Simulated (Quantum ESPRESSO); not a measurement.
# Simulated XPS, UPS and emission spectra of TlBr, part 4 of 17

Aim: the valence spectrum of TlBr from He I to hard X-rays, and which orbitals make each feature.

Quantum ESPRESSO 7.5; DFT, PBE, plane waves, ultrasoft GBRV pseudopotentials, scalar-relativistic (the session's first sound run).

So far. Step 2 (The base run: self-consistent run): At this level the gap is 1.86 eV on the k-mesh of the self-consistent run, which can miss the band edges.

### Step 5. The base run: bands

The bands are solved at chosen points on the fixed potential.

bands.in

```
&control
  calculation = 'bands'
  prefix = 'pes'
  outdir = './tmp'
  pseudo_dir = './pp'
  verbosity = 'high'
/
&system
  ibrav = 0
  nat = 2
  ntyp = 2
  ecutwfc = 40.0
  ecutrho = 200.0
  occupations = 'smearing'
  nbnd = 18
  smearing = 'fd'
  degauss = 0.00147
/
&electrons
  conv_thr = 1.2e-08
  mixing_beta = 0.5
  electron_maxstep = 120
  diago_full_acc = .true.
/
ATOMIC_SPECIES
Tl 204.3800 tl_pbe_v1.2.uspp.F.UPF
Br 79.9040 br_pbe_v1.4.uspp.F.UPF
CELL_PARAMETERS angstrom
 3.980000000 0.000000000 0.000000000
 0.000000000 3.980000000 0.000000000
 0.000000000 0.000000000 3.980000000
ATOMIC_POSITIONS crystal
Tl 0.000000000 0.000000000 0.000000000
Br 0.500000000 0.500000000 0.500000000
K_POINTS crystal
92
 0.00000000 0.00000000 0.00000000 1
 0.00000000 0.03333333 0.00000000 1
 0.00000000 0.06666667 0.00000000 1
 0.00000000 0.10000000 0.00000000 1
 0.00000000 0.13333333 0.00000000 1
 0.00000000 0.16666667 0.00000000 1
 ! [... 84 more points ...]
 0.50000000 0.50000000 0.03333333 1
 0.50000000 0.50000000 0.00000000 1
```

The run is started by

```bash
$ OMP_NUM_THREADS=1 mpirun -n 4 pw.x -nk 4 -in bands.in > bands.out
```

What it wrote:

```text
[banner, memory and clock lines left out]
Program PWSCF v.7.5 starts

          URL

     Atomic positions and unit cell read from directory:
     ./tmp/pes.save/

     Message from routine setup:
     using ibrav=0 with symmetry is DISCOURAGED, use correct ibrav instead

     G-vector sticks info

     bravais-lattice index     =            0
     lattice parameter (alat)  =       7.5211  a.u.
     unit-cell volume          =     425.4473 (a.u.)^3
     number of atoms/cell      =            2
     number of atomic types    =            2
     number of electrons       =        20.00
     number of Kohn-Sham states=           18
     kinetic-energy cutoff     =      40.0000  Ry
     charge density cutoff     =     200.0000  Ry
     Exchange-correlation=  SLA  PW   PBX  PBC
                           (   1   4   3   4   0   0   0)

     celldm(1)=   7.521110  celldm(2)=   0.000000  celldm(3)=   0.000000
     celldm(4)=   0.000000  celldm(5)=   0.000000  celldm(6)=   0.000000

     crystal axes: (cart. coord. in units of alat)
               a(1) = (   1.000000   0.000000   0.000000 )
               a(2) = (   0.000000   1.000000   0.000000 )
               a(3) = (   0.000000   0.000000   1.000000 )

     reciprocal axes: (cart. coord. in units 2 pi/alat)
               b(1) = (  1.000000  0.000000  0.000000 )
               b(2) = (  0.000000  1.000000  0.000000 )
               b(3) = (  0.000000  0.000000  1.000000 )

     PseudoPot. # 1 for Tl read from file:
     ./pp/tl_pbe_v1.2.uspp.F.UPF
     Pseudo is Ultrasoft + core correction, Zval = 13.0
     Generated by new atomic code, or converted to UPF format
     Using radial grid of  899 points,  6 beta functions with:
                l(1) =   0
                l(2) =   0
                l(3) =   1
                l(4) =   1
                l(5) =   2
                l(6) =   2
     Q(r) pseudized with  6 coefficients,  rinner =    1.100   1.100   1.100
                                                       1.100   1.100

     PseudoPot. # 2 for Br read from file:
     ./pp/br_pbe_v1.4.uspp.F.UPF
     Pseudo is Ultrasoft + core correction, Zval =  7.0
     Generated by new atomic code, or converted to UPF format
     Using radial grid of  879 points,  6 beta functions with:
                l(1) =   0
                l(2) =   0
                l(3) =   1
                l(4) =   1
                l(5) =   2
                l(6) =   2
     Q(r) pseudized with  8 coefficients,  rinner =    1.100   1.100   1.100
                                                       1.100   1.100

     atomic species   valence    mass     pseudopotential
     Tl               13.00   204.38000     Tl( 1.00)
     Br                7.00    79.90400     Br( 1.00)

     48 Sym. Ops., with inversion, found

                                    s                        frac. trans.

      isym =  1     identity

 cryst.   s( 1) = (     1          0          0      )
                  (     0          1          0      )
                  (     0          0          1      )

 cart.    s( 1) = (  1.0000000  0.0000000  0.0000000 )
                  (  0.0000000  1.0000000  0.0000000 )
                  (  0.0000000  0.0000000  1.0000000 )

      isym =  2     180 deg rotation - cart. axis [0,0,1]

 cryst.   s( 2) = (    -1          0          0      )
                  (     0         -1          0      )
                  (     0          0          1      )

 cart.    s( 2) = ( -1.0000000  0.0000000  0.0000000 )
                  (  0.0000000 -1.0000000  0.0000000 )
                  (  0.0000000  0.0000000  1.0000000 )

      isym =  3     180 deg rotation - cart. axis [0,1,0]

 cryst.   s( 3) = (    -1          0          0      )
                  (     0          1          0      )
                  (     0          0         -1      )

 cart.    s( 3) = ( -1.0000000  0.0000000  0.0000000 )
                  (  0.0000000  1.0000000  0.0000000 )
                  (  0.0000000  0.0000000 -1.0000000 )

      isym =  4     180 deg rotation - cart. axis [1,0,0]

 cryst.   s( 4) = (     1          0          0      )
                  (     0         -1          0      )
                  (     0          0         -1      )

 cart.    s( 4) = (  1.0000000  0.0000000  0.0000000 )
                  (  0.0000000 -1.0000000  0.0000000 )
                  (  0.0000000  0.0000000 -1.0000000 )

      isym =  5     180 deg rotation - cart. axis [1,1,0]

 cryst.   s( 5) = (     0          1          0      )
[...]
cart.    s( 5) = (  0.0000000  1.0000000  0.0000000 )
[...]
isym =  6     180 deg rotation - cart. axis [1,-1,0]

 cryst.   s( 6) = (     0         -1          0      )
[...]
cart.    s( 6) = (  0.0000000 -1.0000000  0.0000000 )
[...]
isym =  7      90 deg rotation - cart. axis [0,0,-1]

 cryst.   s( 7) = (     0         -1          0      )
[...]
cart.    s( 7) = (  0.0000000  1.0000000  0.0000000 )
[...]
isym =  8      90 deg rotation - cart. axis [0,0,1]

 cryst.   s( 8) = (     0          1          0      )
[...]
cart.    s( 8) = (  0.0000000 -1.0000000  0.0000000 )
[...]
isym =  9     180 deg rotation - cart. axis [1,0,1]

 cryst.   s( 9) = (     0          0          1      )
[...]
cart.    s( 9) = (  0.0000000  0.0000000  1.0000000 )
[...]
isym = 10     180 deg rotation - cart. axis [-1,0,1]

 cryst.   s(10) = (     0          0         -1      )
[...]
cart.    s(10) = (  0.0000000  0.0000000 -1.0000000 )
[...]
isym = 11      90 deg rotation - cart. axis [0,1,0]

 cryst.   s(11) = (     0          0         -1      )
[...]
cart.    s(11) = (  0.0000000  0.0000000  1.0000000 )
[...]
isym = 12      90 deg rotation - cart. axis [0,-1,0]

 cryst.   s(12) = (     0          0          1      )
[...]
cart.    s(12) = (  0.0000000  0.0000000 -1.0000000 )
[...]
isym = 13     180 deg rotation - cart. axis [0,1,1]

 cryst.   s(13) = (    -1          0          0      )
[...]
cart.    s(13) = ( -1.0000000  0.0000000  0.0000000 )
[...]
isym = 14     180 deg rotation - cart. axis [0,1,-1]

 cryst.   s(14) = (    -1          0          0      )
[...]
cart.    s(14) = ( -1.0000000  0.0000000  0.0000000 )
[...]
isym = 15      90 deg rotation - cart. axis [-1,0,0]

 cryst.   s(15) = (     1          0          0      )
[...]
k(    8) = (   0.0000000   0.2333333   0.0000000), wk =   0.0217391
        k(    9) = (   0.0000000   0.2666667   0.0000000), wk =   0.0217391
        k(   10) = (   0.0000000   0.3000000   0.0000000), wk =   0.0217391
        k(   11) = (   0.0000000   0.3333333   0.0000000), wk =   0.0217391
        k(   12) = (   0.0000000   0.3666667   0.0000000), wk =   0.0217391
        k(   13) = (   0.0000000   0.4000000   0.0000000), wk =   0.0217391
        k(   14) = (   0.0000000   0.4333333   0.0000000), wk =   0.0217391
        k(   15) = (   0.0000000   0.4666667   0.0000000), wk =   0.0217391
        k(   16) = (   0.0000000   0.5000000   0.0000000), wk =   0.0217391
[...]
cryst. coord.
[...]
k(   85) = (   0.5000000   0.5000000   0.2333333), wk =   0.0217391
        k(   86) = (   0.5000000   0.5000000   0.2000000), wk =   0.0217391
        k(   87) = (   0.5000000   0.5000000   0.1666667), wk =   0.0217391
        k(   88) = (   0.5000000   0.5000000   0.1333333), wk =   0.0217391
        k(   89) = (   0.5000000   0.5000000   0.1000000), wk =   0.0217391
        k(   90) = (   0.5000000   0.5000000   0.0666667), wk =   0.0217391
        k(   91) = (   0.5000000   0.5000000   0.0333333), wk =   0.0217391
        k(   92) = (   0.5000000   0.5000000   0.0000000), wk =   0.0217391

     Dense  grid:    20341 G-vectors     FFT dimensions: (  36,  36,  36)

     Smooth grid:    14531 G-vectors     FFT dimensions: (  32,  32,  32)

     Dynamical RAM for                 wfc:       0.50 MB

     Dynamical RAM for     wfc (w. buffer):       0.50 MB

     Dynamical RAM for           str. fact:       0.62 MB

     Dynamical RAM for           local pot:       0.00 MB

     Dynamical RAM for          nlocal pot:       1.00 MB

     Dynamical RAM for                qrad:       2.27 MB

     Dynamical RAM for          rho,v,vnew:       2.00 MB

     Dynamical RAM for           G-vectors:       1.27 MB

     Dynamical RAM for          h,s,v(r/c):       0.06 MB

     Dynamical RAM for          <psi|beta>:       0.01 MB

     Dynamical RAM for                 psi:       1.00 MB

     Dynamical RAM for                hpsi:       1.00 MB

     Dynamical RAM for                spsi:       1.00 MB

     Dynamical RAM for      wfcinit/wfcrot:       1.01 MB

     Dynamical RAM for           addusdens:      14.74 MB

     Check: negative core charge=   -0.000005

     The potential is recalculated from file :
     ./tmp/pes.save/charge-density

     negative rho (up, down):  5.197E-02 0.000E+00
     Starting wfcs are   13 randomized atomic wfcs +    5 random wfcs

     Band Structure Calculation
     Davidson diagonalization with overlap

     Computing kpt #:     1  of    23 on this pool

     Computing kpt #:     2  of    23 on this pool

     Computing kpt #:     3  of    23 on this pool

     Computing kpt #:     4  of    23 on this pool

     Computing kpt #:     5  of    23 on this pool

     Computing kpt #:     6  of    23 on this pool

     Computing kpt #:     7  of    23 on this pool

     Computing kpt #:     8  of    23 on this pool

     Computing kpt #:     9  of    23 on this pool

     Computing kpt #:    10  of    23 on this pool

     Computing kpt #:    11  of    23 on this pool

     Computing kpt #:    12  of    23 on this pool

     Computing kpt #:    13  of    23 on this pool

     Computing kpt #:    14  of    23 on this pool

     Computing kpt #:    15  of    23 on this pool

     Computing kpt #:    16  of    23 on this pool

     Computing kpt #:    17  of    23 on this pool

     Computing kpt #:    18  of    23 on this pool

     Computing kpt #:    19  of    23 on this pool

     Computing kpt #:    20  of    23 on this pool

     Computing kpt #:    21  of    23 on this pool

     Computing kpt #:    22  of    23 on this pool

     Computing kpt #:    23  of    23 on this pool

     ethr =  6.00E-11,  avg # of iterations = 64.9

     End of band structure calculation

          k = 0.0000 0.0000 0.0000 (  1839 PWs)   bands (ev):

    -8.4459  -4.8154  -4.8154  -4.6388  -4.6388  -4.6388   0.6365   3.9872
     3.9872   3.9872  12.3180  12.3180  12.5171  12.5171  12.5171  16.4457
    18.7659  18.7659

          k = 0.0000 0.0333 0.0000 (  1831 PWs)   bands (ev):

    -8.4434  -4.8153  -4.8138  -4.6392  -4.6392  -4.6386   0.6265   3.9921
     3.9921   3.9929  12.1060  12.3249  12.5008  12.5008  12.6897  16.5232
    18.7327  18.7327

          k = 0.0000 0.0667 0.0000 (  1827 PWs)   bands (ev):

    -8.4363  -4.8150  -4.8097  -4.6411  -4.6411  -4.6382   0.5967   4.0067
     4.0067   4.0105  11.7676  12.3457  12.4525  12.4525  12.9244  16.7390
    18.6531  18.6531

          k = 0.0000 0.1000 0.0000 (  1819 PWs)   bands (ev):

    -8.4246  -4.8142  -4.8027  -4.6442  -4.6442  -4.6378   0.5487   4.0305
     4.0305   4.0408  11.3749  12.3744  12.3744  12.3801  13.1821  17.0540
    18.5643  18.5643

          k = 0.0000 0.1333 0.0000 (  1823 PWs)   bands (ev):

    -8.4088  -4.8136  -4.7937  -4.6484  -4.6484  -4.6374   0.4847   4.0627
     4.0627   4.0851  10.9463  12.2701  12.2701  12.4279  13.4775  17.4254
    18.4942  18.4942

          k = 0.0000 0.1667 0.0000 (  1815 PWs)   bands (ev):

    -8.3896  -4.8126  -4.7826  -4.6534  -4.6534  -4.6369   0.4078   4.1022
     4.1022   4.1450  10.4983  12.1445  12.1445  12.4886  13.8181  17.8175
    18.4111  18.4578

          k = 0.0000 0.2000 0.0000 (  1823 PWs)   bands (ev):

    -8.3676  -4.8116  -4.7702  -4.6594  -4.6594  -4.6365   0.3217   4.1477
     4.1477   4.2214  10.0438  12.0032  12.0032  12.5616  14.2058  17.9884
    18.2032  18.4617

          k = 0.0000 0.2333 0.0000 (  1815 PWs)   bands (ev):

    -8.3438  -4.8105  -4.7566  -4.6654  -4.6654  -4.6359   0.2302   4.1974
     4.1974   4.3153   9.5930  11.8529  11.8529  12.6457  14.6386  17.5900
    18.5080  18.5080

          k = 0.0000 0.2667 0.0000 (  1815 PWs)   bands (ev):

[...]
18.5961  18.5961

          k = 0.0000 0.3000 0.0000 (  1823 PWs)   bands (ev):

[...]
18.7241  18.7241

          k = 0.0000 0.3333 0.0000 (  1815 PWs)   bands (ev):

[...]
18.8414  18.8895

          k = 0.0000 0.3667 0.0000 (  1815 PWs)   bands (ev):

[...]
18.8506  19.0898

          k = 0.0000 0.4000 0.0000 (  1819 PWs)   bands (ev):

[...]
18.8582  19.3223

          k = 0.0000 0.4333 0.0000 (  1824 PWs)   bands (ev):

[...]
18.8640  19.5845

          k = 0.0000 0.4667 0.0000 (  1820 PWs)   bands (ev):

[...]
k = 0.0000 0.5000 0.0000 (  1840 PWs)   bands (ev):

[...]
18.6041  19.9615

          k = 0.1667 0.5000 0.1667 (  1810 PWs)   bands (ev):

[...]
17.8874  19.7889

          k = 0.1333 0.5000 0.1333 (  1814 PWs)   bands (ev):

[...]
17.2250  19.6880

          k = 0.1000 0.5000 0.1000 (  1810 PWs)   bands (ev):

[...]
17.5379  19.6153

          k = 0.0667 0.5000 0.0667 (  1822 PWs)   bands (ev):

[...]
4.4261   5.1190   7.4825  10.7522  11.2713  13.4786  16.1673  17.8496
    18.0773  19.5530

          k = 0.0333 0.5000 0.0333 (  1820 PWs)   bands (ev):

    -8.2070  -4.8029  -4.6994  -4.6965  -4.6862  -4.6339  -0.2286   4.4224
     4.4723   5.2429   7.2404  10.9746  11.1134  13.3500  15.8506  18.4059
    18.5710  19.6388

          k = 0.0000 0.5000 0.0000 (  1840 PWs)   bands (ev):

    -8.2094  -4.8054  -4.6990  -4.6990  -4.6880  -4.6330  -0.2477   4.4881
     4.4881   5.2868   7.1498  11.0560  11.0560  13.3065  15.7377  18.5039
    18.8689  19.8715

          k = 0.5000 0.5000 0.5000 (  1856 PWs)   bands (ev):

    -7.9087  -4.7739  -4.7739  -4.7739  -4.5840  -4.5840   2.5296   3.3729
     3.3729   3.3729   7.4341   7.4341   7.4341  18.1188  18.1188  18.1188
    21.5670  22.1348

          k = 0.5000 0.5000 0.4667 (  1856 PWs)   bands (ev):

    -7.9109  -4.7729  -4.7729  -4.7723  -4.5857  -4.5840   2.5133   3.3576
[... further rows ...]
```

Wall time 13 s (4 MPI ranks of Arm Neoverse V1, shared host).

This step gave:

| Property | Result |
| --- | --- |
| gap on the path | 1.863 eV |
| least direct gap on the path | 1.863 eV |
| valence top on path | 3.00e-4 eV |

The electronic bands at the labelled points (eV, zero at the valence-band maximum; v1 is the highest filled band, c1 the lowest empty one):

```tsv
point	v4	v3	v2	v1	c1	c2	c3
Γ	-4.65	-1.30	-1.30	-1.30	7.03	7.03	7.23
0.47 of the way	-5.06	-1.09	-1.09	-0.97	4.31	6.57	6.57
X	-5.53	-0.80	-0.80	0.00	1.86	5.77	5.77
0.47 of the way	-5.07	-1.99	-0.99	-0.76	3.26	5.16	6.32
M	-3.75	-2.92	-2.92	-0.72	4.88	4.88	7.39
0.53 of the way	-5.00	-2.10	-0.95	-0.34	3.75	5.52	6.51
Γ	-4.65	-1.30	-1.30	-1.30	7.03	7.03	7.23
0.47 of the way	-4.80	-1.80	-1.80	-0.44	4.69	4.69	4.82
R	-2.76	-1.91	-1.91	-1.91	2.15	2.15	2.15
0.53 of the way	-4.60	-2.02	-1.37	-1.29	3.63	3.66	6.08
X	-5.53	-0.80	-0.80	0.00	1.86	5.77	5.77
jump to R	-2.76	-1.91	-1.91	-1.91	2.15	2.15	2.15
0.47 of the way	-3.29	-2.44	-2.44	-1.44	3.29	3.29	3.91
M	-3.75	-2.92	-2.92	-0.72	4.88	4.88	7.39
```

The electronic bands as a text plot (rows in eV, shown from -8.0 to 7.4 only):

```
    7.1 |+++         ++++++    +++++                            +
    6.4 |   ++     ++      ++++ +   +                +++       +
    5.8 | +   +++++          ++++   +++             +   ++
    5.1 |  +       ++++++++++  +     + + +         +   ++     + +
    4.5 |   +         + ++    +       +++++       +   +      + +
    3.9 |            +    ++++             +        ++       ++
    3.2 |    +     ++                     +++    +++ +      +
    2.6 |     +   +                         +++++++   ++  ++
    1.9 |      +++                            +++       +++
    1.3 |
    0.7 |
    0.0 |      ***                    **                **
   -0.6 |    *******************    **  **            ****     **
   -1.3 |*****   ** *     ** *********    *         *****   ***
   -1.9 |          ***       ***      ****************    **
   -2.5 |            ********                 **          * ****
   -3.2 |              **                   **  **         ***  *
   -3.8 |              ***                **      **          ***
   -4.5 |**          **   **     ***     *          *
   -5.1 |  ****   ***       *****   *****            ***
   -5.8 |      ***                                      **
   -6.4 |
   -7.0 |
   -7.7 |
         Γ      X      M          Γ            R        X|R     M
```

At this level the gap is 1.86 eV on the path.

On this path the gap is direct, 1.86 eV, with the valence top at X and the conduction bottom at X.

[end of part 4 of 17]

[Logs are printed without paths, hosts, clocks, repeated set-up lines and the standing remarks that a program may print on its own settings, such as how far it seeks lower states.]

[Hosts, paths, dates, database ids (printed as entryN), source tags and the programs' standing remarks are cut or masked in the printed files.]

[Maps of the electrostatic potential energy from the unnamed code leave out the sawtooth potential of an applied field or a dipole correction, so their vacuum need not be flat; work functions include it.]

[Peak lists hold at most the 14 tallest peaks of each spectrum; further lines can be left out.]
